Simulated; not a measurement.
# Se_F-Sr_Li (0) in a 54-atom cell of LiF (Fm-3m), part 2 of 2

Wanted: the geometry of Se_F-Sr_Li at charge 0 in LiF (Fm-3m), and the states that it brings. We take a cell of 54 host atoms with 1 F and 1 Li taken out and 1 Se and 1 Sr put in.

Plane-wave PAW DFT, PBEsol; relaxation and single points of a defect supercell.

So far: Set-up; Relaxing the atoms, PBEsol.

### Step 3. Levels and charges at this geometry

Level of this step: plane-wave PAW DFT, PBEsol; single point of a neutral defect supercell on the structure relaxed with PBEsol; PAW set soft_1.

The relaxed structure is kept and the sampling changed to a 2×2×2 shifted mesh. This run also reports how far each state near the gap is spread.

The sampling is now a 2×2×2 shifted mesh.

q0.point/input.yaml reads:

```yaml
crystal:
  checkpoint: "../q0.relax.run"
  host: checkpoint
basis:
  ecutwfc: 420
  xc_grid: 2
hamiltonian:
  xc: pbesol
  pseudopotentials: { kind: paw, paw: { folder: soft_1 }, xc_functional: pbe }
kpoints:
  mp_grid: { grid: [2, 2, 2], shift: [0.5, 0.5, 0.5] }
scf:
  occupations: { method: fermi_dirac, width: 0.01 }
  max_iter: 100
output:
  forces: true
  eigenvalues: true
  charged_corrections:
    epsilon: 2.09
    static_epsilon: 9.46
    defect_position: [0.416667, 0.583333, 0.583333]
  eigenstates: { localisation: true }
  populations: true
  band_densities: [{ bands: [v1, v1] }, { bands: [c1, c1] }]
  write_density: true
  write_potential: true
  volumetric_format: npy
checkpoint:
  read: "../q0.relax.run"
  write: "../q0.point.run"
  compress: false
  write_wavefunctions: false
  write_every: 100000
```

Launch:

```
$ dft run input.yaml --threads 4 --pin off --max-ram 7536MiB --backend cpu --events-out ev --progress --plain --runs-dir out
```

Numbers of over 12 decimals in the logs are rounded to 6 here.

Log:

```text
[...]
crystal.checkpoint: the structure is that of <dir>, a `relax` run, at its step 12: its result, under pbesol at a charge of 0 e; 54 atoms read, 0 with a starting moment; crystal.structure_sha256 for this input is
[...]
Crystal: 54 atoms, lattice volume = 434.138 Å³
Basis set: ecut = 420 eV, 8441 PW (Γ), exchange–correlation on 120×120×120 points (8 copies of the dense FFT grid, shifted against one another)
Bands: 197, of which v1, the nominal top of the filled ones, is band 143 counted from 1 (142 counted from 0)
Symmetry: 1 space group operations
[...]
k-points: 4 of 8 (time reversal used)
[...]
SCF iter   6: F=-35083.134294 eV  HF=-35083.134294 eV  |F-HF|=3.09e-9  |Δ(HF+E_count)|=   1.10e-7  Δρ=3.01e-6  dr2=2.35e-8  ethr=3.50e-11  ⟨swp⟩=14.5  Hψ=6672  notcnv=0
SCF 1 converged in 6 iterations: F = -35083.134294 eV  dr2 = 2.35e-8
[...]
SCF converged after 6 iterations
Free energy (F): -35083.134294 eV
[...]
Internal energy: -35083.134294 eV  (E = F + TS)
E sigma→0 (E₀):  -35083.134294 eV
Fermi energy:    8.767952 eV
[...]
--- Forces (eV/Å), atoms counted from 1 ---
  atom   1  Li     0.00145082     0.00158411    -0.00036158
  atom   2  F     -0.00122523    -0.00340912    -0.00269304
  [... 9 atoms left out ...]
  atom  12  F      0.01235267    -0.00258063     0.00005676
  [... 3 atoms left out ...]
  atom  16  F      0.03315593     0.01799600    -0.00262500
  [... 11 atoms left out ...]
  atom  28  Se     0.02890282     0.01007507     0.01934986
  atom  29  Li    -0.01139131    -0.00408389    -0.01203156
  atom  30  F      0.00758689     0.01182574     0.00810929
  [... 2 atoms left out ...]
  atom  33  Li    -0.01469478    -0.01427090    -0.00286949
  atom  34  F      0.01305739     0.01035258     0.00872436
  atom  35  Sr     0.00432447    -0.00880893     0.00251016
  [... 11 atoms left out ...]
  atom  47  Li     0.00593935    -0.00184443    -0.00003772
  [... 3 atoms left out ...]
  atom  51  Li     0.00594025     0.00132790     0.00124984
  [... 3 atoms left out ...]
  max |Σ_I F_I| component: 3.14e-5 eV/Å
--- Band table (eV) ---
[...]
[... further k-points left out ...]
--- Löwdin populations: 54 sites ---
  site symbol       q [e]
     0     Li      2.2200
     1      F      7.7222
  [... 9 atoms left out ...]
    11      F      7.7220
  [... 3 atoms left out ...]
    15      F      7.7219
  [... 11 atoms left out ...]
    27     Se     17.1878
    28     Li      2.2616
    29      F      7.7218
  [... 2 atoms left out ...]
    32     Li      2.2601
    33      F      7.7217
    34     Sr      8.1861
  [... 11 atoms left out ...]
    46     Li      2.2614
  [... 3 atoms left out ...]
    50     Li      2.2599
  [... 3 atoms left out ...]
  spilling = 0.006552 (of n_electrons = 286.000000)
--- Band densities, each state counted as filled ---
  window                                       electrons  max residual (eV)  cut levels
  bands: [v1, v1]                               2.000000             2.2e-9           0
  bands: [c1, c1]                               2.000000             6.1e-5           0
```

Run time: 26 s. Hardware: 4 threads of Arm Neoverse V1, shared host; peak memory 1.8 GiB; 1.7 min of CPU time.

Reading the cycles: dr2 is the Hartree energy of the density residual (eV), the measure of convergence; HF is the Harris–Foulkes estimate of the energy, which meets the free energy F at convergence.

Under PBEsol at a 2×2×2 shifted mesh the largest force component on this structure is 0.04 eV/Å.

From eigenstates.tsv, first k-point; energies on the run's zero. The participation number counts the atoms that a state is spread over, of 54; bands count from 0.

```csv
spin,band,energy (eV),occupation,participation,largest share on,share
both,137,2.082,2.00,11.4,F40,0.17
both,138,2.114,2.00,8.5,F22,0.26
both,139,2.144,2.00,10.2,F22,0.18
both,140,5.882,2.00,3.2,Se28,0.54
both,141,5.936,2.00,3.2,Se28,0.54
both,142,6.088,2.00,3.1,Se28,0.56
both,143,11.447,0.00,43.7,Sr35,0.06
both,144,11.764,0.00,7.1,Sr35,0.35
both,145,11.831,0.00,5.5,Sr35,0.40
both,146,11.895,0.00,5.4,Sr35,0.41
both,147,12.443,0.00,43.4,F38,0.05
```

Under PBEsol at the first k-point of a 2×2×2 shifted mesh, the highest filled state is spread over 3 of 54 atoms, and the lowest empty one, 5.36 eV above it, is spread over 44 of 54 atoms.

Valence electrons by atom (Löwdin), nearest atoms first, with the excess over far atoms of the same element, which can also hold differences between inequivalent host sites (the log counts sites from 0):

```csv
atom,distance from the centre (Å),electrons,excess
Sr35,1.19,8.186,-
Se28,1.39,17.188,-
Li33,2.39,2.260,0.040
F16,2.40,7.722,0.001
F34,2.40,7.722,0.000
Li51,2.40,2.260,0.040
F12,2.43,7.722,0.001
F30,2.43,7.722,0.000
```

Smooth density of the highest filled band in the ab plane at fractional z = 0.583, through the centre, with atoms of Li within 0.45 Å of it.

Values in Å⁻³, 13 rows by 16 columns, each cell a mean:
```
0.00 0.00 0.00 0.00 0.00 0.00 0.00 0.00 0.00 0.00 0.00 0.00 0.00 0.00 0.00 0.00
0.00 0.00 0.00 0.00 0.00 0.00 0.00 0.00 0.00 0.00 0.00 0.00 0.00 0.00 0.00 0.00
0.00 0.00 0.00 0.00 0.01 0.01 0.00 0.00 0.00 0.00 0.00 0.00 0.00 0.00 0.00 0.00
0.00 0.00 0.00 0.00 0.01 0.02 0.01 0.00 0.00 0.00 0.00 0.00 0.00 0.00 0.00 0.00
0.00 0.00 0.00 0.00 0.01 0.01 0.02 0.02 0.01 0.00 0.00 0.00 0.00 0.00 0.00 0.00
0.00 0.00 0.00 0.00 0.01 0.05 0.12 0.12 0.06 0.02 0.00 0.00 0.00 0.00 0.00 0.00
0.00 0.00 0.00 0.00 0.00 0.02 0.09 0.16 0.11 0.04 0.01 0.00 0.00 0.00 0.00 0.00
0.00 0.00 0.00 0.00 0.00 0.00 0.01 0.03 0.04 0.02 0.01 0.00 0.00 0.00 0.00 0.00
0.00 0.00 0.00 0.00 0.00 0.00 0.01 0.06 0.13 0.11 0.04 0.01 0.00 0.00 0.00 0.00
0.00 0.00 0.00 0.00 0.00 0.00 0.00 0.02 0.06 0.09 0.05 0.01 0.00 0.00 0.00 0.00
0.00 0.00 0.00 0.00 0.00 0.00 0.00 0.01 0.01 0.02 0.02 0.00 0.01 0.01 0.00 0.00
0.00 0.00 0.00 0.00 0.00 0.00 0.01 0.01 0.01 0.00 0.00 0.00 0.00 0.01 0.01 0.01
0.00 0.00 0.00 0.00 0.00 0.00 0.00 0.01 0.00 0.00 0.00 0.00 0.00 0.00 0.01 0.01
```
Columns run along a (8.5 Å), rows up along b (8.5 Å). Atoms in or near the plane, at fractional coordinates: Li at (0.66, 0.05).

Smooth density of the lowest empty band in the ab plane at fractional z = 0.583, through the centre, with atoms of Li within 0.45 Å of it.

Values in Å⁻³, 13 rows by 16 columns, each cell a mean:
```
0.00 0.01 0.02 0.03 0.03 0.03 0.01 0.00 0.00 0.00 0.00 0.00 0.00 0.00 0.00 0.00
0.00 0.00 0.01 0.03 0.04 0.04 0.02 0.00 0.00 0.00 0.00 0.00 0.00 0.00 0.00 0.00
0.00 0.00 0.00 0.01 0.03 0.06 0.01 0.00 0.00 0.00 0.00 0.00 0.00 0.00 0.00 0.00
0.00 0.00 0.00 0.01 0.04 0.17 0.09 0.03 0.01 0.01 0.00 0.00 0.00 0.00 0.00 0.00
0.00 0.00 0.00 0.01 0.01 0.05 0.05 0.04 0.03 0.02 0.01 0.00 0.00 0.00 0.00 0.00
0.00 0.00 0.00 0.00 0.01 0.01 0.00 0.01 0.02 0.02 0.01 0.00 0.00 0.00 0.00 0.00
0.00 0.00 0.00 0.00 0.00 0.00 0.00 0.00 0.01 0.01 0.01 0.00 0.00 0.00 0.00 0.00
0.00 0.00 0.00 0.00 0.00 0.00 0.00 0.00 0.00 0.00 0.00 0.00 0.00 0.00 0.00 0.00
0.00 0.00 0.00 0.00 0.00 0.00 0.00 0.01 0.01 0.01 0.00 0.00 0.00 0.00 0.00 0.00
0.00 0.00 0.00 0.00 0.00 0.00 0.00 0.00 0.01 0.01 0.01 0.00 0.00 0.00 0.00 0.00
0.00 0.00 0.00 0.00 0.00 0.00 0.00 0.00 0.00 0.00 0.01 0.00 0.00 0.00 0.00 0.00
0.00 0.00 0.00 0.00 0.00 0.00 0.00 0.00 0.00 0.00 0.00 0.00 0.00 0.00 0.00 0.00
0.00 0.01 0.01 0.01 0.01 0.01 0.00 0.00 0.00 0.00 0.00 0.00 0.00 0.00 0.00 0.00
```
Columns run along a (8.5 Å), rows up along b (8.5 Å). Atoms in or near the plane, at fractional coordinates: Li at (0.66, 0.05).

Electrostatic potential energy in the ab plane at fractional z = 0.583, through the centre, with atoms of Li within 0.45 Å of it. With pseudopotentials it is smooth inside the atoms' cores, unlike the true potential.

Ten even steps from '0' (-19 eV) to '9' (9 eV), each cell a mean:
```
988999998889999988899999
999999999999999999999999
999988888999999999889999
999987667899999999437999
998887534688899889603888
689987400268898767865886
368997500037898743689985
347998730026899853589986
667899874346899986689998
988999998667899998889999
998999999878899999889999
983489999865799999725999
982059999743469999811699
787359988843337888963687
468999877874336877899987
547899877887546886789998
777899988899888998789999
988999999999999999999999
999999999999999999999999
994279999857998899945899
993017988700587458810388
787105887830386114850178
678857886786698302796588
778999987789999744699998
```
Columns run along a (8.5 Å; values clipped at the 3rd and 97th percentile), rows up along b (8.5 Å). Atoms in or near the plane, at fractional coordinates: Li at (0.66, 0.05).

From the caveats of place-levels on the PBEsol run of this state at a 2×2×2 shifted mesh, each cut to its opening words:

- charge 0: its alignment with the host at atomic sites is doubtful: the cell is too small to show whether the defect's potential has decayed: take a larger one
- charge 0: the far atoms show a dipole or second moment of the defect's charge, for which the correction takes or leaves out 3.389 eV: further moments aren't read, and [...]

### Step 4. Outcome

```yaml
charge: 0
total_moment: none, the run has no spin polarisation
energy_gained_in_the_first_finished_relaxation_of_this_state_as_set_up: 10.42 eV, from the randomly displaced start
largest_displacement_from_the_ideal_sites: 0.68 Å
atoms_nearest_to_the_centre: Sr 1.19, Se 1.39, Li 2.39, F 2.40, F 2.40, Li 2.40, F 2.43, F 2.43 Å
highest_filled_state_at_the_first_k_point: spread over 3 of 54 atoms
lowest_empty_state_at_the_first_k_point: 5.36 eV above it, spread over 44 of 54 atoms
```

**Reading.** At charge 0 the cell relaxes by 10.42 eV from its start (a figure that depends in part on that start) in its first finished relaxation; after the last one (PBEsol) atoms stand up to 0.68 Å from the ideal sites; at the first k-point the highest filled state is spread over 3 of 54 atoms and the lowest empty one lies 5.36 eV above it. place-levels (PBEsol) holds charge 0 at 0 μB, and puts (+1/0) at 3.45 eV and (0/−1) at 9.13 eV above the valence top, with a gap of 9.06 eV. The energy fell by 10.420 eV from the randomly displaced start; against the sites as typed, Li45 ends farthest off, by 0.68 Å, once the mean shift is taken out. Limits: the images are only 8.5 Å apart; PBEsol makes the gap too small and tends to spread out bound carriers.

[Logs are printed without paths, hosts, clocks, repeated set-up lines and the standing remarks that a program may print on its own settings, such as how far it seeks lower states.]

[Hosts, paths, dates, database ids (printed as entryN), source tags and the programs' standing remarks are cut or masked in the printed files.]

[A defect's name tells the site on which it was built; relaxed atoms can leave that site.]

[For some hosts the program warned that the k-mesh of the response run may be too coarse for force constants and the static dielectric constant; such warnings are not shown here.]
